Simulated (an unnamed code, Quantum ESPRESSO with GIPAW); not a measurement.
## LiAsF6: NMR parameters from first principles

Wanted: NMR shieldings and quadrupolar couplings for each site of LiAsF6.

Main program and level: Quantum ESPRESSO with GIPAW 8.0dev (patched build); DFT, PBEsol, plane-wave PAW (pslibrary 1.0.0 recipes), scalar-relativistic, GIPAW; a patched development version of the program.

## (1) Set-up

The structure is trigonal, space group R-3 (No. 148). The conventional cell has a = 4.886 Å, b = 4.886 Å, c = 12.972 Å, α = 90.00°, β = 90.00°, γ = 120.00°. Nearest to As lie 6 F at 1.76 Å. Nearest to F lie 1 As at 1.76 Å and 1 Li at 2.00 Å. Nearest to Li lie 6 F at 2.00 Å. Farther neighbours and most contacts between anions are not listed.

The cell is a computed entry of the Materials Project; it need not be the form that is stable at ambient conditions.

This structure had its atoms relaxed beforehand (DFT, PBEsol, plane-wave PAW (pslibrary 1.0.0 recipes), Quantum ESPRESSO with GIPAW), starting from the database entry, since shieldings follow bond lengths closely.

## (2) Self-consistent run

The shielding is a linear response of the occupied states, which this run provides. It is converged far beyond what an energy needs, since the response uses the wavefunctions themselves. No empty states are asked for: the response is solved without them. The mesh has a spacing of 0.40 Å⁻¹ at most. The PAW files were made with ld1.x from the pslibrary 1.0.0 recipes, with GIPAW reconstruction switched on (the recipe of F slightly mended, as the packaged one fails to give a sound file).

Contents of scf.in:

```
&control
  calculation = 'scf'
  prefix = 'x'
  outdir = './tmp/'
  pseudo_dir = './'
/
&system
  ibrav = 0
  nat = 8
  ntyp = 3
  ecutwfc = 55
  ecutrho = 330
  nbnd = 30
/
&electrons
  conv_thr = 1.0d-10
  mixing_beta = 0.7
  electron_maxstep = 100
/
ATOMIC_SPECIES
  As 74.922 As.pbesol-dn-kjpaw_psl.1.0.0-gipaw.UPF
  F 18.998 F.pbesol-n-kjpaw_psl.1.0.0-gipaw.UPF
  Li 6.940 Li.pbesol-sl-kjpaw_psl.1.0.0-gipaw.UPF
CELL_PARAMETERS angstrom
  2.44314531 1.41055060 4.32402909
  -2.44314531 1.41055060 4.32402909
  0.00000000 -2.82110121 4.32402909
ATOMIC_POSITIONS crystal
  As -0.00000000 -0.00000000 0.00000000
  F 0.22876498 0.64353122 0.89367052
  F 0.89367052 0.22876498 0.64353122
  F 0.64353122 0.89367052 0.22876498
  F 0.10632948 0.77123502 0.35646878
  F 0.35646878 0.10632948 0.77123502
  F 0.77123502 0.35646878 0.10632948
  Li 0.50000000 0.50000000 0.50000000
K_POINTS automatic
  4 4 4 0 0 0
```

Run with:

```bash
> mpirun -np 4 pw.x -nk 4 -in scf.in > scf.out
```

Log:

```text
using ibrav=0 with symmetry is DISCOURAGED, use correct ibrav instead

     bravais-lattice index     =            0
     lattice parameter (alat)  =       9.7565  a.u.
     unit-cell volume          =     603.3571 (a.u.)^3
     number of atoms/cell      =            8
     number of atomic types    =            3
     number of electrons       =        60.00
     number of Kohn-Sham states=           30
     kinetic-energy cutoff     =      55.0000  Ry
     charge density cutoff     =     330.0000  Ry
     scf convergence threshold =      1.0E-10
     mixing beta               =       0.7000
     number of iterations used =            8  plain     mixing
     Exchange-correlation= SLA-PW-PSX-PSC
                           (   1   4  10   8   0   0   0)
[...]
As               15.00    74.92200     As( 1.00)
     F                 7.00    18.99800     F ( 1.00)
     Li                3.00     6.94000     Li( 1.00)

      6 Sym. Ops., with inversion, found
[...]
number of k points=    14
[...]
Dense  grid:    61079 G-vectors     FFT dimensions: (  60,  60,  60)

     Smooth grid:    33231 G-vectors     FFT dimensions: (  48,  48,  48)

     Check: negative core charge=   -0.000003

     Initial potential from superposition of free atoms

     starting charge      59.9950, renormalised to      60.0000
     Starting wfcs are   38 randomized atomic wfcs

     Self-consistent Calculation

     iteration #  1     ecut=    55.00 Ry     beta= 0.70
     Davidson diagonalization with overlap
     ethr =  1.00E-02,  avg # of iterations =  2.0

     total energy              =    -721.11031088 Ry
     estimated scf accuracy    <       1.02631046 Ry

     iteration #  2     ecut=    55.00 Ry     beta= 0.70
     Davidson diagonalization with overlap
     ethr =  1.71E-03,  avg # of iterations =  3.0

     total energy              =    -721.43303497 Ry
     estimated scf accuracy    <       0.85916133 Ry

     iteration #  3     ecut=    55.00 Ry     beta= 0.70
     Davidson diagonalization with overlap
     ethr =  1.43E-03,  avg # of iterations =  3.0

     total energy              =    -721.59561641 Ry
     estimated scf accuracy    <       0.00466731 Ry

[...]
total energy              =    -721.59975500 Ry
[...]
iteration # 10     ecut=    55.00 Ry     beta= 0.70
     Davidson diagonalization with overlap
     ethr =  3.82E-12,  avg # of iterations =  3.0

     total energy              =    -721.59975500 Ry
     estimated scf accuracy    <          5.7E-10 Ry

     iteration # 11     ecut=    55.00 Ry     beta= 0.70
     Davidson diagonalization with overlap
     ethr =  9.58E-13,  avg # of iterations =  3.0

     End of self-consistent calculation
     [one-electron energies left out]

!    total energy              =    -721.59975500 Ry
     total all-electron energy =     -5729.323413 Ry
     estimated scf accuracy    <          7.1E-11 Ry

     The total energy is the sum of the following terms:
     one-electron contribution =    -378.52841235 Ry
     hartree contribution      =     220.65259223 Ry
     xc contribution           =    -112.27316329 Ry
     ewald contribution        =    -278.36872881 Ry
     one-center paw contrib.   =    -173.08204278 Ry

     convergence has been achieved in  11 iterations
[...]
JOB DONE.
```

Run time: 22 s. Hardware: 4 MPI ranks of Arm Neoverse V1, shared host; peak memory 0.65 GiB; 88 s of CPU time.

It converged in 11 cycles to an estimated accuracy of 7e-11 Ry, on 14 irreducible k-points.

## (3) Magnetic response

A uniform field breaks periodicity, so gipaw.x applies it as a wave of small q and takes the limit. It solves for the first-order states, builds the induced current and gets the field at each nucleus by Biot–Savart; the PAW spheres add what the smooth waves miss near the nuclei. pawproj makes the reconstruction use the PAW data sets' own projectors.

Contents of nmr.in:

```
&inputgipaw
  job = 'nmr'
  prefix = 'x'
  tmp_dir = './tmp/'
  restart_mode = 'from_scratch'
  verbosity = 'low'
  q_gipaw = 0.01
  spline_ps = .true.
  conv_threshold = 1.0d-11
  use_nmr_macroscopic_shape = .false.
  pawproj(1) = .true.
  pawproj(2) = .true.
  pawproj(3) = .true.
/
```

Run with:

```bash
> mpirun -np 4 gipaw.x -in nmr.in > nmr.out
```

Log:

```text
[banner, memory and clock lines left out]
[a note of our patched build left out]

     Parallelizing q-star over 1 images

     IMPORTANT: XC functional enforced from input :
     Exchange-correlation= PBESOL
                           (   1   4  10   8   0   0   0)
     Any further DFT definition will be discarded
     Please, verify this is what you really want

     Check: negative core charge=   -0.000003
[...]
WARNING: some symmetry operations do not permute x, y and z, so the susceptibility and the shape term are
     wrong: all shieldings move alike (in wurtzite BN nosym gave 13 and 6 ppm more at 3 and 6 points an axis).
     Run pw.x with nosym, and raise the mesh until the susceptibility stays

     alpha_pv=     80.1583 eV

     spline_ps is .false., expect some extrapolation errors

     q-space interpolation up to    66.00 Rydberg

     GIPAW job: nmr
     NMR macroscopic correction: no
[...]
Computing the magnetic susceptibility     isolve=0    ethr=  0.1000E-10
     Starting from scratch
     k-point #    1 of    14      pool #  1    cpu time:       1.0
[...]
End of magnetic susceptibility calculation

     f-sum rule (1st term):
           -42.7806          0.0004          0.0000
            -0.0004        -42.7806         -0.0000
            -0.0000         -0.0000        -42.7777

     f-sum rule (2nd term):
            -2.2092         -0.0004         -0.0000
             0.0004         -2.2092         -0.0000
             0.0000         -0.0000         -2.2121

     f-sum rule (should be   -44.9747):
           -44.9897          0.0000         -0.0000
            -0.0000        -44.9897         -0.0000
            -0.0000         -0.0000        -44.9898

[... susceptibilities left out ...]
     Contributions to the NMR chemical shifts: -------------------------------

     Macroscopic shape contribution in ppm:                    0.00
             0.0000          0.0000          0.0000
             0.0000          0.0000          0.0000
             0.0000          0.0000          0.0000

     Core contribution in ppm:

     Atom  1  As  pos: (  0.000000 -0.000000  0.000000)  core sigma:        2539.84
     Atom  2  F   pos: ( -0.196271 -0.249997  1.479023)  core sigma:         305.83
     Atom  3  F   pos: (  0.314639 -0.044977  1.479023)  core sigma:         305.83
     Atom  4  F   pos: ( -0.118368  0.294974  1.479023)  core sigma:         305.83
     Atom  5  F   pos: ( -0.314639  0.044977  1.033521)  core sigma:         305.83
     Atom  6  F   pos: (  0.118368 -0.294974  1.033521)  core sigma:         305.83
     Atom  7  F   pos: (  0.196271  0.249997  1.033521)  core sigma:         305.83
     Atom  8  Li  pos: (  0.000000 -0.000000  1.256272)  core sigma:           0.00

     Bare contribution in ppm:

     Atom  1  As  pos: (  0.000000 -0.000000  0.000000)  bare sigma:          19.66
[...]
Atom  2  F   pos: ( -0.196271 -0.249997  1.479023)  bare sigma:          63.34
[...]
Atom  3  F   pos: (  0.314639 -0.044977  1.479023)  bare sigma:          63.34
[...]
Atom  4  F   pos: ( -0.118368  0.294974  1.479023)  bare sigma:          63.34
[...]
Atom  5  F   pos: ( -0.314639  0.044977  1.033521)  bare sigma:          63.34
[...]
Atom  6  F   pos: (  0.118368 -0.294974  1.033521)  bare sigma:          63.34
[...]
Atom  7  F   pos: (  0.196271  0.249997  1.033521)  bare sigma:          63.34
[...]
Atom  8  Li  pos: (  0.000000 -0.000000  1.256272)  bare sigma:          11.95
[...]
Diamagnetic contribution in ppm:

     Atom  1  As  pos: (  0.000000 -0.000000  0.000000)  dia sigma:         310.49
[...]
Atom  2  F   pos: ( -0.196271 -0.249997  1.479023)  dia sigma:          42.91
[...]
Atom  3  F   pos: (  0.314639 -0.044977  1.479023)  dia sigma:          42.91
[...]
Atom  4  F   pos: ( -0.118368  0.294974  1.479023)  dia sigma:          42.91
[...]
Atom  5  F   pos: ( -0.314639  0.044977  1.033521)  dia sigma:          42.91
[...]
Atom  6  F   pos: (  0.118368 -0.294974  1.033521)  dia sigma:          42.91
[...]
Atom  7  F   pos: (  0.196271  0.249997  1.033521)  dia sigma:          42.91
[...]
Atom  8  Li  pos: (  0.000000 -0.000000  1.256272)  dia sigma:          70.68
[...]
Paramagnetic contribution in ppm:

     Atom  1  As  pos: (  0.000000 -0.000000  0.000000)  para sigma:        -609.18
[...]
Atom  2  F   pos: ( -0.196271 -0.249997  1.479023)  para sigma:          76.98
[...]
Atom  3  F   pos: (  0.314639 -0.044977  1.479023)  para sigma:          76.98
[...]
Atom  4  F   pos: ( -0.118368  0.294974  1.479023)  para sigma:          76.98
[...]
Atom  5  F   pos: ( -0.314639  0.044977  1.033521)  para sigma:          76.98
[...]
Atom  6  F   pos: (  0.118368 -0.294974  1.033521)  para sigma:          76.98
[...]
Atom  7  F   pos: (  0.196271  0.249997  1.033521)  para sigma:          76.98
[...]
Atom  8  Li  pos: (  0.000000 -0.000000  1.256272)  para sigma:          -1.14
[...]
Paramagnetic US occ-occ contribution in ppm:

     Atom  1  As  pos: (  0.000000 -0.000000  0.000000)  para_oo sigma:         -15.92
[...]
Atom  2  F   pos: ( -0.196271 -0.249997  1.479023)  para_oo sigma:          -1.18
[...]
Atom  3  F   pos: (  0.314639 -0.044977  1.479023)  para_oo sigma:          -1.18
[...]
Atom  4  F   pos: ( -0.118368  0.294974  1.479023)  para_oo sigma:          -1.18
[...]
Atom  5  F   pos: ( -0.314639  0.044977  1.033521)  para_oo sigma:          -1.18
[...]
Atom  6  F   pos: (  0.118368 -0.294974  1.033521)  para_oo sigma:          -1.18
[...]
Atom  7  F   pos: (  0.196271  0.249997  1.033521)  para_oo sigma:          -1.18
[...]
Atom  8  Li  pos: (  0.000000 -0.000000  1.256272)  para_oo sigma:          -0.01
[...]
Paramagnetic US L_R Q_R contribution in ppm:

     Atom  1  As  pos: (  0.000000 -0.000000  0.000000)  para_lq sigma:        -977.09
[...]
Atom  2  F   pos: ( -0.196271 -0.249997  1.479023)  para_lq sigma:        -341.04
[...]
Atom  3  F   pos: (  0.314639 -0.044977  1.479023)  para_lq sigma:        -341.04
[...]
Atom  4  F   pos: ( -0.118368  0.294974  1.479023)  para_lq sigma:        -341.04
[...]
Atom  5  F   pos: ( -0.314639  0.044977  1.033521)  para_lq sigma:        -341.04
[...]
Atom  6  F   pos: (  0.118368 -0.294974  1.033521)  para_lq sigma:        -341.04
[...]
Atom  7  F   pos: (  0.196271  0.249997  1.033521)  para_lq sigma:        -341.04
[...]
Atom  8  Li  pos: (  0.000000 -0.000000  1.256272)  para_lq sigma:          -0.15
[...]
Total NMR chemical shifts in ppm: ---------------------------------------
     (adopting the Simpson convention for anisotropy and asymmetry)-----------

     Atom  1  As  pos: (  0.000000 -0.000000  0.000000)  Total sigma:        1267.80
          1267.9783         -8.5409         -0.0000
             8.5409       1267.9783         -0.0000
             0.0000         -0.0000       1267.4311

     As      1    anisotropy:     -0.55    eta:    0.0000
[...]
Atom  2  F   pos: ( -0.196271 -0.249997  1.479023)  Total sigma:         146.84
           249.5891         13.9231       -143.0007
            15.6001         43.3043         -8.3230
          -142.0161        -10.0943        147.6291

     F       2    anisotropy:    306.15    eta:    0.0260
[...]
Atom  3  F   pos: (  0.314639 -0.044977  1.479023)  Total sigma:         146.84
[... its tensor is left out ...]
     Atom  4  F   pos: ( -0.118368  0.294974  1.479023)  Total sigma:         146.84
[... its tensor is left out ...]
     Atom  5  F   pos: ( -0.314639  0.044977  1.033521)  Total sigma:         146.84
[... its tensor is left out ...]
     Atom  6  F   pos: (  0.118368 -0.294974  1.033521)  Total sigma:         146.84
[... its tensor is left out ...]
     Atom  7  F   pos: (  0.196271  0.249997  1.033521)  Total sigma:         146.84
[... its tensor is left out ...]
     Atom  8  Li  pos: (  0.000000 -0.000000  1.256272)  Total sigma:          81.33
            81.0107          0.4436          0.0000
            -0.4436         81.0107          0.0000
             0.0000          0.0000         81.9765

     Li      8    anisotropy:      0.97    eta:    0.0000
[...]
```

It took 5.1 min on 4 MPI ranks; peak memory 0.41 GiB.

[end of part 1 of 2]

[Banner, clock, file and message-heading lines were taken out of the pw.x and gipaw.x logs.]

[Logs are printed without paths, hosts, clocks, repeated set-up lines and the standing remarks that a program may print on its own settings, such as how far it seeks lower states.]

[Hosts, paths, dates, database ids (printed as entryN), source tags and the programs' standing remarks are cut or masked in the printed files.]

[Where no reference line passes its bar on scatter, no shift is given, so a measured shift of this compound may stand uncompared.]
